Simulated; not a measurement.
# Gd2CCl: parallel and opposed starts

Wanted: the moments of Gd2CCl and the energy of each order that was tried.

Program: an electronic-structure code. Level of theory: PBEsol with U = 6 eV on Gd f; plane-wave spin-polarised DFT, collinear, default PAW files, self-consistent single point. Results are calculated unless marked as measured.

## 1. The starting structure

Symmetry: R-3m, No. 166, trigonal system. The conventional cell has a = 3.697 Å, b = 3.697 Å, c = 20.573 Å, α = 90.00°, β = 90.00°, γ = 120.00°. Gd has 3 C at 2.50 Å and 3 Cl at 3.02 Å nearest. Nearest to C lie 6 Gd at 2.50 Å. Nearest to Cl lie 6 Gd at 3.02 Å. Farther neighbours and most contacts between anions are not listed.

## 2. Order 1, typed as ferro ++

The first start has every moment pointing the same way.

input.yaml reads:

```yaml
crystal:
  lattice:
    - [1.8485340378, 1.0672516243, 6.8577207822]
    - [-1.8485340378, 1.0672516243, 6.8577207822]
    - [0.0, -2.1345032486, 6.8577207822]
  atoms:
    - { symbol: Gd, position: [0.77051407, 0.77051407, 0.77051407], spin: 7.0 }
    - { symbol: Gd, position: [0.22948593, 0.22948593, 0.22948593], spin: 7.0 }
    - { symbol: C, position: [0.5, 0.5, 0.5] }
    - { symbol: Cl, position: [0.0, 0.0, 0.0] }
magnetization:
  spin_polarized: true
kpoints:
  mp_grid: { grid: [12, 12, 12] }
hamiltonian:
  xc: pbesol
  hubbard:
    sites: [{ species: Gd, l: f, u_eff: 6.0 }]
    projectors: ortho-atomic
scf:
  occupations: { method: fermi_dirac, width: 0.1 }
  lower_state_search: "off"
checkpoint:
  write: ground.run
  compress: false
  write_wavefunctions: false
  write_every: 100000
output:
  write_density: true
  write_potential: true
  elf: true
  volumetric_format: npy
```

The run is started by

```sh
$ dft run input.yaml --threads 4 --pin off --max-ram 8192MiB --backend cpu --events-out ev --progress --plain --runs-dir out
```

Numbers of over 12 decimals in the logs are rounded to 6 here.

The log of the run:

```text
basis.fft_grid_basis auto: the FFT boxes are laid along the combinations [[1, -1, 0], [0, 1, 0], [0, -1, 1]] of the cell's own vectors, 3.697, 7.182 and 3.697 Å long. The dense box has 25×50×25 points. Along the cell's own vectors, as sized, it would have 50×50×50, 4.00 times as many. Of the 12 symmetry operations that the crystal satisfies within crystal.symmetry.tolerance (time reversal apart; of a slab, those that [...]
Engine: dft, x86_64-unknown-linux-gnu
Pseudopotentials: kind: paw
Pseudopotential: Gd, paw, valence charge 18, recommended cutoff 420 eV (normal), Gd.paw
Pseudopotential: C, paw, valence charge 4, recommended cutoff 420 eV (normal), C.paw
Pseudopotential: Cl, paw, valence charge 7, recommended cutoff 420 eV (normal), Cl.paw
Functional definition: PBEsol
  exchange = pbesol_x
  correlation = pbesol_c
Crystal: 4 atoms, lattice volume = 81.176 Å³
Basis set: ecut = 420 eV, 1571 PW (Γ), FFT grids on a1−a2, a2, −a2+a3
Bands: 37, of which v1, the nominal top of the filled ones, is band 24 counted from 1 (23 counted from 0)
Symmetry: 12 space group operations
Space group: R-3m (ITA 166), of the structure as read, at distance tolerance 4.3e-5 Å
Magnetic group: BNS 166.97 (UNI 1327), of the structure as read, at distance tolerance 4.3e-5 Å
k-points: 189 of 1728
Non-local potential: Gd, projectors of the file, l = 0: 3, l = 1: 2, l = 2: 2, l = 3: 3
Non-local potential: C, projectors of the file, l = 0: 2, l = 1: 2, l = 2: 1
Non-local potential: Cl, projectors of the file, l = 0: 2, l = 1: 2, l = 2: 2
PAW form: soft (Blöchl's): semilocal exchange-correlation on the pseudo side does not see the compensation charge
PAW frozen core: Gd, regenerated for the run's functional, and the local potential with it (the file was generated under x = pbe(κ = 0.804, μ = 0.219515), c = pbe(β = 0.066725))
PAW frozen core: C, regenerated for the run's functional, and the local potential with it (the file was generated under x = pbe(κ = 0.804, μ = 0.219515), c = pbe(β = 0.066725))
PAW frozen core: Cl, regenerated for the run's functional, and the local potential with it (the file was generated under x = pbe(κ = 0.804, μ = 0.219515), c = pbe(β = 0.066725))
PAW one-centre angular grid: Gd, 590 points (default); XC on 64 Gauss nodes
PAW one-centre angular grid: C, 110 points (default); XC on 64 Gauss nodes
PAW one-centre angular grid: Cl, 110 points (default); XC on 64 Gauss nodes
Initial density: superposition of atomic densities (chi_scale 0.1, normalization cell, long waves kept (reshape's long-wave potential 0.24 eV rms))
Starting moments: Σ|m| = 14 μB on 2 of 4 sites
Initial wavefunctions: pseudopotential atomic-orbital guess
Functional: x = pbesol(κ = 0.804, μ = 0.123457), c = pbesol(β = 0.046)
SCF iter   1: F=—  HF=-19775.742431 eV  |F-HF|=—  |Δ(HF+E_count)|=         —  Δρ=2.67e-1 (↑2.36e-1 ↓2.67e-1)  dr2=1.17e2  dr2_m=4.19e1  M=15.006 μB ∫|m|=15.274 μB  β_m=1.00  ethr=3.10e-3  ⟨swp⟩=5.4  Hψ=53969  notcnv=0
preconditioner: auto → Kerker (q_TF=auto, 2.491 Å⁻¹)  [metal: Δε(μ)=0.004 eV  Ē_g=13.010 eV  σ=0.100 eV  W_gap=0.01  n_scr=28 (ndim 8)  ℏωp=27.0 eV  f_vac=0.000  D(μ)=2.73/eV (n_scr^D=22)]
spin=Collinear: Kerker preconditioning applied to the charge; magnetization (m = ρ↑ − ρ↓) channel mixes plain (no charge-response kernel on spin).
SCF iter   2: F=—  HF=-19760.369594 eV  |F-HF|=—  |Δ(HF+E_count)|=    1.54e1  Δρ=4.87e-2 (↑3.83e-2 ↓4.87e-2)  dr2=2.83e1  dr2_m=3.09e-1  M=14.412 μB ∫|m|=14.760 μB  β_m=1.00  ethr=3.10e-3  ⟨swp⟩=3.2  Hψ=32946  notcnv=0  defer=139
SCF iter   3: F=—  HF=-19763.602300 eV  |F-HF|=—  |Δ(HF+E_count)|=    3.23e0  Δρ=1.99e-2 (↑1.99e-2 ↓1.97e-2)  dr2=9.77e0  dr2_m=3.20e-3  M=14.367 μB ∫|m|=14.689 μB  β_m=1.00  ethr=3.10e-3  ⟨swp⟩=3.2  Hψ=33688  notcnv=0  defer=365
SCF iter   4: F=—  HF=-19765.917580 eV  |F-HF|=—  |Δ(HF+E_count)|=    2.32e0  Δρ=1.77e-2 (↑1.77e-2 ↓1.69e-2)  dr2=4.60e0  dr2_m=2.15e-3  M=14.390 μB ∫|m|=14.681 μB  β_m=1.00  ethr=3.10e-3  ⟨swp⟩=3.7  Hψ=28936  notcnv=0  defer=316
SCF iter   5: F=—  HF=-19766.278375 eV  |F-HF|=—  |Δ(HF+E_count)|=   3.61e-1  Δρ=1.18e-2 (↑1.18e-2 ↓8.17e-3)  dr2=4.06e-1  dr2_m=9.43e-3  M=14.425 μB ∫|m|=14.725 μB  β_m=1.00  ethr=3.10e-3  ⟨swp⟩=5.6  Hψ=40296  notcnv=0  defer=290
SCF iter   6: F=—  HF=-19766.905230 eV  |F-HF|=—  |Δ(HF+E_count)|=   6.27e-1  Δρ=7.82e-3 (↑7.82e-3 ↓6.15e-3)  dr2=2.00e-1  dr2_m=3.14e-3  M=14.447 μB ∫|m|=14.764 μB  β_m=1.00  ethr=8.65e-4  ⟨swp⟩=3.1  Hψ=28954  notcnv=0  defer=324
SCF iter   7: F=—  HF=-19767.247607 eV  |F-HF|=—  |Δ(HF+E_count)|=   3.42e-1  Δρ=4.33e-3 (↑4.33e-3 ↓3.46e-3)  dr2=1.13e-1  dr2_m=8.00e-4  M=14.457 μB ∫|m|=14.781 μB  β_m=0.30  ethr=4.24e-4  ⟨swp⟩=2.5  Hψ=27834  notcnv=0  defer=321
Mixer restart at iter 7: flushing history
spin-set hold released at iteration 7 (site moments contracting): the magnetisation degrees of freedom join the quasi-Newton model from the next iteration; the mixer history was flushed
SCF iter   8: F=—  HF=-19767.425735 eV  |F-HF|=—  |Δ(HF+E_count)|=   1.78e-1  Δρ=2.89e-3 (↑2.89e-3 ↓2.71e-3)  dr2=7.95e-2  dr2_m=2.41e-4  M=14.456 μB ∫|m|=14.779 μB  β_m=0.62  ethr=2.40e-4  ⟨swp⟩=2.0  Hψ=17986  notcnv=0  defer=321
SCF iter   9: F=—  HF=-19767.600264 eV  |F-HF|=—  |Δ(HF+E_count)|=   1.75e-1  Δρ=1.29e-3 (↑1.25e-3 ↓1.29e-3)  dr2=2.60e-2  dr2_m=1.61e-4  M=14.458 μB ∫|m|=14.783 μB  β_m=0.73  ethr=1.69e-4  ⟨swp⟩=3.6  Hψ=30098  notcnv=0  defer=320
SCF iter  10: F=—  HF=-19767.597652 eV  |F-HF|=—  |Δ(HF+E_count)|=   2.61e-3  Δρ=1.02e-3 (↑1.02e-3 ↓7.90e-4)  dr2=1.28e-2  dr2_m=6.70e-5  M=14.458 μB ∫|m|=14.786 μB  β_m=0.87  ethr=5.54e-5  ⟨swp⟩=2.2  Hψ=24760  notcnv=0  defer=300
SCF iter  11: F=—  HF=-19767.594899 eV  |F-HF|=—  |Δ(HF+E_count)|=   2.75e-3  Δρ=6.31e-4 (↑6.31e-4 ↓4.23e-4)  dr2=2.47e-3  dr2_m=5.00e-5  M=14.459 μB ∫|m|=14.790 μB  β_m=0.80  ethr=2.73e-5  ⟨swp⟩=2.4  Hψ=22621  notcnv=0  defer=300
SCF iter  12: F=—  HF=-19767.594091 eV  |F-HF|=—  |Δ(HF+E_count)|=   8.08e-4  Δρ=1.69e-4 (↑1.69e-4 ↓1.26e-4)  dr2=2.43e-4  dr2_m=6.81e-6  M=14.458 μB ∫|m|=14.789 μB  β_m=0.90  ethr=5.25e-6  ⟨swp⟩=2.1  Hψ=22902  notcnv=0  defer=302
SCF iter  13: F=—  HF=-19767.594044 eV  |F-HF|=—  |Δ(HF+E_count)|=   4.74e-5  Δρ=7.06e-5 (↑5.51e-5 ↓7.06e-5)  dr2=1.43e-5  dr2_m=3.23e-7  M=14.457 μB ∫|m|=14.787 μB  β_m=0.91  ethr=5.17e-7  ⟨swp⟩=2.1  Hψ=16260  notcnv=0  defer=300
SCF iter  14: F=—  HF=-19767.594041 eV  |F-HF|=—  |Δ(HF+E_count)|=   2.57e-6  Δρ=2.22e-5 (↑2.22e-5 ↓2.04e-5)  dr2=2.48e-6  dr2_m=4.24e-8  M=14.456 μB ∫|m|=14.786 μB  β_m=0.96  ethr=3.04e-8  ⟨swp⟩=2.0  Hψ=20366  notcnv=0  defer=300
SCF iter  15: F=—  HF=-19767.594041 eV  |F-HF|=—  |Δ(HF+E_count)|=   1.66e-7  Δρ=6.81e-6 (↑6.38e-6 ↓6.81e-6)  dr2=2.69e-7  dr2_m=3.30e-9  M=14.456 μB ∫|m|=14.786 μB  β_m=0.98  ethr=5.27e-9  ⟨swp⟩=2.0  Hψ=22578  notcnv=0  defer=300
SCF iter  16: F=-19767.594041 eV  HF=-19767.594041 eV  |F-HF|=9.75e-10  |Δ(HF+E_count)|=   4.25e-9  Δρ=1.54e-6 (↑1.47e-6 ↓1.54e-6)  dr2=1.05e-8  dr2_m=6.07e-11  M=14.456 μB ∫|m|=14.786 μB  ethr=2.13e-10  ⟨swp⟩=10.5  Hψ=69166  notcnv=0
SCF 1 converged in 16 iterations: F = -19767.594041 eV  dr2 = 1.05e-8
  greatest PAW one-centre occupation: 0.998 electrons in one spin orbital (limit 2), on the Gd atom at site 1 (counted from 0), in its partial waves of l = 0
SCF converged after 16 iterations
Magnetization: 14.4561 μB (30.7280 up, 16.2720 down)
Absolute magnetization: 14.7858 μB (∫|ρ↑−ρ↓|, with the PAW one-centre terms)
Spin contamination: 0.0295 ħ² per cell (⟨S²⟩ above its minimum at these occupations)
Per-site moments (μB) at R_I (Å): [(6.988711, 1.029299), (6.988711, 1.029299), (-0.150151, 1.029299), (-0.00521815, 1.245764)]
Free energy (F): -19767.594041 eV
Harris-Foulkes:  -19767.594041 eV  (|F-HF|=9.75e-10)
Internal energy: -19767.553285 eV  (E = F + TS)
E sigma→0 (E₀):  -19767.573663 eV
Entropy (-TS):   -0.040756 eV (-10.189 meV/atom)
Fermi energy:    13.172954 eV
--- Per-component energies (eV) ---
  E_band       = -30.834975
  E_kinetic    = 1062.534885
  E_local      = -4595.106726  (includes V_loc(G=0)·N_el)
  E_nonlocal   = 629.574119
  E_hartree    = 1906.940477
  E_xc         = -621.289022
  E_vxc        = -691.205329  (∫ρ·V_xc dr)
  E_hubbard    = 0.236007  (on-site DFT+U / exact-exchange correction)
  E_vhub       = -41.666856  (the Hubbard potential's part of the band-sum identity)
  E_paw        = -13425.512127  (= ΣΔE_a)
  E_vpaw       = -208.844914  (= ΣTr[D̂ρ^β])
  E_aug_tail   = 0.000098  (compensation charges beyond the density's cutoff)
  E_ewald      = -4726.352871
  E_core_change = 1.421874  (= ΣΔE_core)
  E_smearing   = -0.040756  (= −TS)
  E_closure    = 0.000000  (closes the sum)
  Σ components = -19767.594041   (vs F -19767.594041, Δ=0.00e0)
--- Band table (eV; the first three rows and the last of 378) ---
  k-point 0 ↑: bands = [... 20 lower, 5.2676, 5.3092, 5.3173, 5.4162, 6.0288, 7.7445, 7.7445, 10.0788, ... 9 higher]
  k-point 1 ↑: bands = [... 20 lower, 5.2667, 5.3037, 5.3091, 5.4199, 6.0886, 7.6202, 7.7221, 10.1334, ... 9 higher]
  k-point 2 ↑: bands = [... 20 lower, 5.2647, 5.2880, 5.2902, 5.4343, 6.2074, 7.2706, 7.6584, 10.3077, ... 9 higher]
  k-point 188 ↓: bands = [... 20 lower, 15.9245, 16.0365, 16.1100, 16.1100, 16.2644, 16.2917, 16.2917, 16.3968, ... 9 higher]
Occupation matrices written to <dir>
```

The job ended after 44 s (4 threads of Intel Xeon Platinum 8259CL at 2.50GHz (Skylake/Cascade Lake), shared host; peak memory 1.2 GiB; 2.5 min of CPU time).

Site moment by atom:

```
atom  site moment (μB)
 Gd1              6.99
 Gd2              6.99
  C3             -0.15
 Cl4             -0.01
```

The run ends ferromagnetic, with moments up to 6.99 μB.

Spin density in the ac plane of the conventional cell at fractional y = 0.333, with atoms of Gd and C and Cl within 0.2 Å of it.

Values in e/Å³, 24 rows by 14 columns, each cell a mean:
```
 0  0  0  0  0  0  0  0  0  0  0  0  0  0
 0  0  0  0  0  0  0  0  0  0  0  0  0  0
 0  0  0  0  0  0  0  0  0  0  0  0  0  0
 0  0  0  0  0  0  0  0  0  0  0  0  0  0
 0  0  0  0  0  0  0  0  0  0  0  0  0  0
 0  0  0  0  0  0  0  0  0  0  0  0  0  0
 0  0  0  0  0  0  0  0  0  0  0  0  0  0
 0  0  0  0  0  0  0  0  0  0  0  0  0  0
 0  0  0  0  0  0  0  0  0  0  0  0  0  0
 0  0  0  0  0  0  0  0  1  2  1  1  0  0
 0  0  0  0  0  0  0  2  7 11  8  3  1  0
 0  0  0  0  0  0  0  0  0  1  0  0  0  0
 0  0  0  0  0  0  0  0  0  0  0  0  0  0
 0  0  0  0  0  0  0  0  0  0  0  0  0  0
 0  0  0  0  0  0  0  0  0  0  0  0  0  0
 0  0  0  0  0  0  0  0  0  0  0  0  0  0
 0  0  0  0  0  0  0  0  0  0  0  0  0  0
 0  0  0  0  0  0  0  0  0  0  0  0  0  0
 0  0  0  0  0  0  0  0  0  0  0  0  0  0
 0  0  0  0  0  0  0  0  0  0  0  0  0  0
 0  0  0  0  0  0  0  0  1  2  1  1  0  0
 0  0  0  0  0  0  0  2  7 11  8  3  1  0
 0  0  0  0  0  0  0  0  0  1  1  0  0  0
 0  0  0  0  0  0  0  0  0  0  0  0  0  0
```
Columns run along a (3.7 Å), rows up along c (20.6 Å), edges of the conventional cell, whose origin can differ from the input's. Atoms in or near the plane, at fractional coordinates: Gd at (0.67, 0.10), Gd at (0.67, 0.56), C at (0.67, 0.83), Cl at (0.67, 0.33).

Valence density in the ac plane of the conventional cell at fractional y = 0.333, with atoms of Gd and C and Cl within 0.2 Å of it. It is the smooth field of the valence electrons, not physical close to the nuclei.

Ten steps, logarithmic in the rise over the least value, from '0' (0 e/Å³) to '9' (11 e/Å³), each cell a mean:
```
12222100000001
11221100000000
23332212222212
21112234555432
22222234455432
23332111111111
11111000000000
22222100000001
12222110000001
10001235677642
21111358999864
22222224555432
22322211111111
23332110000011
11111112232211
10001245545543
10001235555542
11111111222111
23332110000011
22322211111111
22222235676542
21111358999864
11111124565431
22222110000001
```
Columns run along a (3.7 Å), rows up along c (20.6 Å), edges of the conventional cell, whose origin can differ from the input's. Atoms in or near the plane, at fractional coordinates: Gd at (0.67, 0.10), Gd at (0.67, 0.56), C at (0.67, 0.83), Cl at (0.67, 0.33).

ELF in the ac plane of the conventional cell at fractional y = 0.333, with atoms of Gd and C and Cl within 0.2 Å of it. It is the smooth field of the valence electrons, not physical close to the nuclei.

Values, 24 rows by 14 columns, each cell a mean:
```
0.46 0.54 0.57 0.56 0.49 0.36 0.21 0.08 0.05 0.04 0.05 0.08 0.18 0.32
0.11 0.16 0.19 0.17 0.13 0.09 0.08 0.11 0.17 0.22 0.19 0.13 0.08 0.07
0.19 0.29 0.36 0.33 0.24 0.19 0.26 0.44 0.59 0.66 0.63 0.50 0.30 0.17
0.31 0.18 0.14 0.17 0.27 0.49 0.68 0.73 0.60 0.45 0.54 0.72 0.72 0.57
0.27 0.19 0.16 0.16 0.22 0.40 0.61 0.73 0.67 0.58 0.63 0.72 0.66 0.48
0.22 0.32 0.38 0.33 0.22 0.14 0.18 0.36 0.51 0.58 0.53 0.40 0.23 0.16
0.13 0.17 0.19 0.17 0.14 0.10 0.08 0.09 0.13 0.15 0.14 0.10 0.08 0.09
0.55 0.64 0.67 0.65 0.58 0.43 0.26 0.11 0.05 0.03 0.04 0.07 0.19 0.37
0.48 0.59 0.64 0.61 0.51 0.34 0.19 0.09 0.08 0.08 0.08 0.08 0.13 0.27
0.10 0.11 0.14 0.13 0.11 0.18 0.36 0.56 0.64 0.66 0.65 0.59 0.42 0.22
0.18 0.21 0.29 0.23 0.16 0.32 0.62 0.80 0.71 0.55 0.65 0.79 0.69 0.42
0.41 0.56 0.64 0.60 0.45 0.28 0.24 0.35 0.45 0.50 0.47 0.39 0.28 0.27
0.30 0.32 0.33 0.33 0.31 0.28 0.25 0.23 0.23 0.24 0.24 0.24 0.25 0.27
0.19 0.27 0.32 0.30 0.23 0.15 0.11 0.12 0.15 0.18 0.17 0.13 0.10 0.11
0.11 0.10 0.12 0.12 0.11 0.17 0.28 0.43 0.52 0.56 0.54 0.47 0.32 0.19
0.44 0.17 0.05 0.12 0.36 0.66 0.81 0.83 0.73 0.62 0.69 0.82 0.83 0.74
0.37 0.14 0.05 0.10 0.29 0.59 0.76 0.82 0.77 0.70 0.74 0.81 0.79 0.66
0.12 0.15 0.17 0.15 0.12 0.11 0.18 0.30 0.38 0.42 0.40 0.33 0.22 0.14
0.21 0.27 0.31 0.28 0.21 0.14 0.12 0.15 0.19 0.21 0.19 0.16 0.13 0.14
0.36 0.40 0.41 0.40 0.38 0.32 0.27 0.22 0.21 0.21 0.21 0.21 0.24 0.30
0.34 0.50 0.61 0.55 0.39 0.27 0.31 0.48 0.58 0.62 0.60 0.51 0.35 0.24
0.15 0.15 0.21 0.18 0.14 0.34 0.64 0.80 0.71 0.53 0.65 0.80 0.72 0.44
0.13 0.18 0.21 0.19 0.13 0.13 0.25 0.42 0.52 0.56 0.54 0.46 0.31 0.17
0.56 0.67 0.71 0.69 0.61 0.42 0.22 0.08 0.05 0.05 0.05 0.08 0.19 0.36
```
Columns run along a (3.7 Å), rows up along c (20.6 Å), edges of the conventional cell, whose origin can differ from the input's. Atoms in or near the plane, at fractional coordinates: Gd at (0.67, 0.10), Gd at (0.67, 0.56), C at (0.67, 0.83), Cl at (0.67, 0.33).

## 3. Order 2, typed as antiferro +−

Opposed moments come next; the k mesh has the same density, so that energies compare.

input.yaml, the sections that differ from step 2:

```yaml
crystal:
  lattice:
    - [1.8485340378, 1.0672516243, 6.8577207822]
    - [-1.8485340378, 1.0672516243, 6.8577207822]
    - [0.0, -2.1345032486, 6.8577207822]
  atoms:
    - { symbol: Gd, position: [0.77051407, 0.77051407, 0.77051407], spin: 7.0 }
    - { symbol: Gd, position: [0.22948593, 0.22948593, 0.22948593], spin: -7.0 }
    - { symbol: C, position: [0.5, 0.5, 0.5] }
    - { symbol: Cl, position: [0.0, 0.0, 0.0] }
# magnetization, kpoints, hamiltonian, scf, checkpoint: as in step 2
# output: removed
```

The log of the run:

```text
[...]
Crystal: 4 atoms, lattice volume = 81.176 Å³
Basis set: ecut = 420 eV, 1571 PW (Γ), FFT grids on a1−a3, a2−a3, a3
Bands: 37, of which v1, the nominal top of the filled ones, is band 24 counted from 1 (23 counted from 0)
Symmetry: 6 space group operations
[...]
k-points: 189 of 1728 (time reversal used)
[...]
Starting moments: Σ|m| = 14 μB on 2 of 4 sites
Starting magnetic order: antiferromagnet; an inversion exchanges its spin sublattices: spin-degenerate at every k-point
[...]
SCF iter   1: F=—  HF=-19776.165987 eV  |F-HF|=—  |Δ(HF+E_count)|=         —  Δρ=2.52e-1 (↑2.52e-1 ↓2.52e-1)  dr2=1.20e2  dr2_m=4.18e1  M=-0.000 μB ∫|m|=15.260 μB  β_m=1.00  ethr=3.10e-3  ⟨swp⟩=5.5  Hψ=55901  notcnv=0
[...]
SCF iter  16: F=-19767.566022 eV  HF=-19767.566022 eV  |F-HF|=3.49e-10  |Δ(HF+E_count)|=   5.65e-9  Δρ=1.37e-6 (↑1.37e-6 ↓1.33e-6)  dr2=7.31e-9  dr2_m=6.60e-11  M=0.000 μB ∫|m|=14.429 μB  ethr=2.13e-10  ⟨swp⟩=11.9  Hψ=70403  notcnv=0
SCF 1 converged in 16 iterations: F = -19767.566022 eV  dr2 = 7.31e-9
[...]
SCF converged after 16 iterations
Magnetization: 0.0000 μB (23.5000 up, 23.5000 down)
Absolute magnetization: 14.4289 μB (∫|ρ↑−ρ↓|, with the PAW one-centre terms)
[...]
Per-site moments (μB) at R_I (Å): [(6.960375, 1.029299), (-6.960374, 1.029299), (-1.977410164862483e-8, 1.029299), (-3.11722087169865e-9, 1.245764)]
Free energy (F): -19767.566022 eV
[...]
Internal energy: -19767.519152 eV  (E = F + TS)
E sigma→0 (E₀):  -19767.542587 eV
Entropy (-TS):   -0.046871 eV (-11.718 meV/atom)
Fermi energy:    13.136181 eV
[...]
Occupation matrices written to <dir>
```

Elapsed: 63 s, on 4 threads; peak memory 1.3 GiB.

Site moment by atom:

```csv
atom,site moment (μB)
Gd1,6.96
Gd2,-6.96
C3,0.00
Cl4,0.00
```

The run ends antiferromagnetic, with moments up to 6.96 μB, 7.00 meV an atom above the first run in free energy.

## 4. Order 3, typed as antiferro q=(0,0,1/2) +−+−

Wavevectors q are in fractions of the reciprocal vectors of the first cell as typed.

The cell is doubled to 8 atoms to hold this order.

input.yaml, the sections that differ from step 3:

```yaml
crystal:
  lattice:
    - [1.8485340378, 1.0672516243, 6.8577207822]
    - [-1.8485340378, 1.0672516243, 6.8577207822]
    - [0.0, -4.2690064972, 13.7154415644]
  atoms:
    - { symbol: Gd, position: [0.77051407, 0.77051407, 0.385257035], spin: 7.0 }
    - { symbol: Gd, position: [0.77051407, 0.77051407, 0.885257035], spin: -7.0 }
    - { symbol: Gd, position: [0.22948593, 0.22948593, 0.114742965], spin: 7.0 }
    - { symbol: Gd, position: [0.22948593, 0.22948593, 0.614742965], spin: -7.0 }
    - { symbol: C, position: [0.5, 0.5, 0.25] }
    - { symbol: C, position: [0.5, 0.5, 0.75] }
    - { symbol: Cl, position: [0.0, 0.0, 0.0] }
    - { symbol: Cl, position: [0.0, 0.0, 0.5] }
kpoints:
  mp_grid: { grid: [12, 12, 6] }
# magnetization, hamiltonian, scf, checkpoint: as in step 3
```

The log of the run:

```text
[...]
Crystal: 8 atoms, lattice volume = 162.351 Å³
Basis set: ecut = 420 eV, 3155 PW (Γ)
Bands: 74, of which v1, the nominal top of the filled ones, is band 47 counted from 1 (46 counted from 0)
Symmetry: 4 space group operations
[...]
k-points: 242 of 864
[...]
Starting moments: Σ|m| = 28 μB on 4 of 8 sites
[...]
Free energy (F): -39535.158396 eV
[...]
Internal energy: -39535.074711 eV  (E = F + TS)
E sigma→0 (E₀):  -39535.116554 eV
Entropy (-TS):   -0.083685 eV (-10.461 meV/atom)
Fermi energy:    13.122478 eV
[...]
Occupation matrices written to <dir>
[key lines of the parts left out:]
SCF converged after 16 iterations
Magnetization: 0.0000 μB (47.0000 up, 47.0000 down)
```

Elapsed: 1.9 min, on 4 threads; peak memory 4.2 GiB; 7.1 min of CPU time.

Site moment by atom:

| atom | site moment (μB) |
| --- | --- |
| Gd1 | 6.97 |
| Gd2 | -6.97 |
| Gd3 | 6.97 |
| Gd4 | -6.97 |
| C5 | -0.05 |
| C6 | 0.05 |
| Cl7 | 0.00 |
| Cl8 | 0.00 |

The run ends antiferromagnetic, with moments up to 6.97 μB, 3.71 meV an atom above the first run in free energy.

(Continued in part 2 of 2.)

[Logs and program files are shortened in this print: banners, set-up blocks, solver, clock and traceback lines can be left out without a mark of their own.]

[Logs are printed without paths, hosts, clocks, repeated set-up lines and the standing remarks that a program may print on its own settings, such as how far it seeks lower states.]

[Hosts, paths, dates, database ids (printed as entryN), source tags and the programs' standing remarks are cut or masked in the printed files.]

[Where a cell is said to come from a database of computed structures, the database is the Materials Project.]
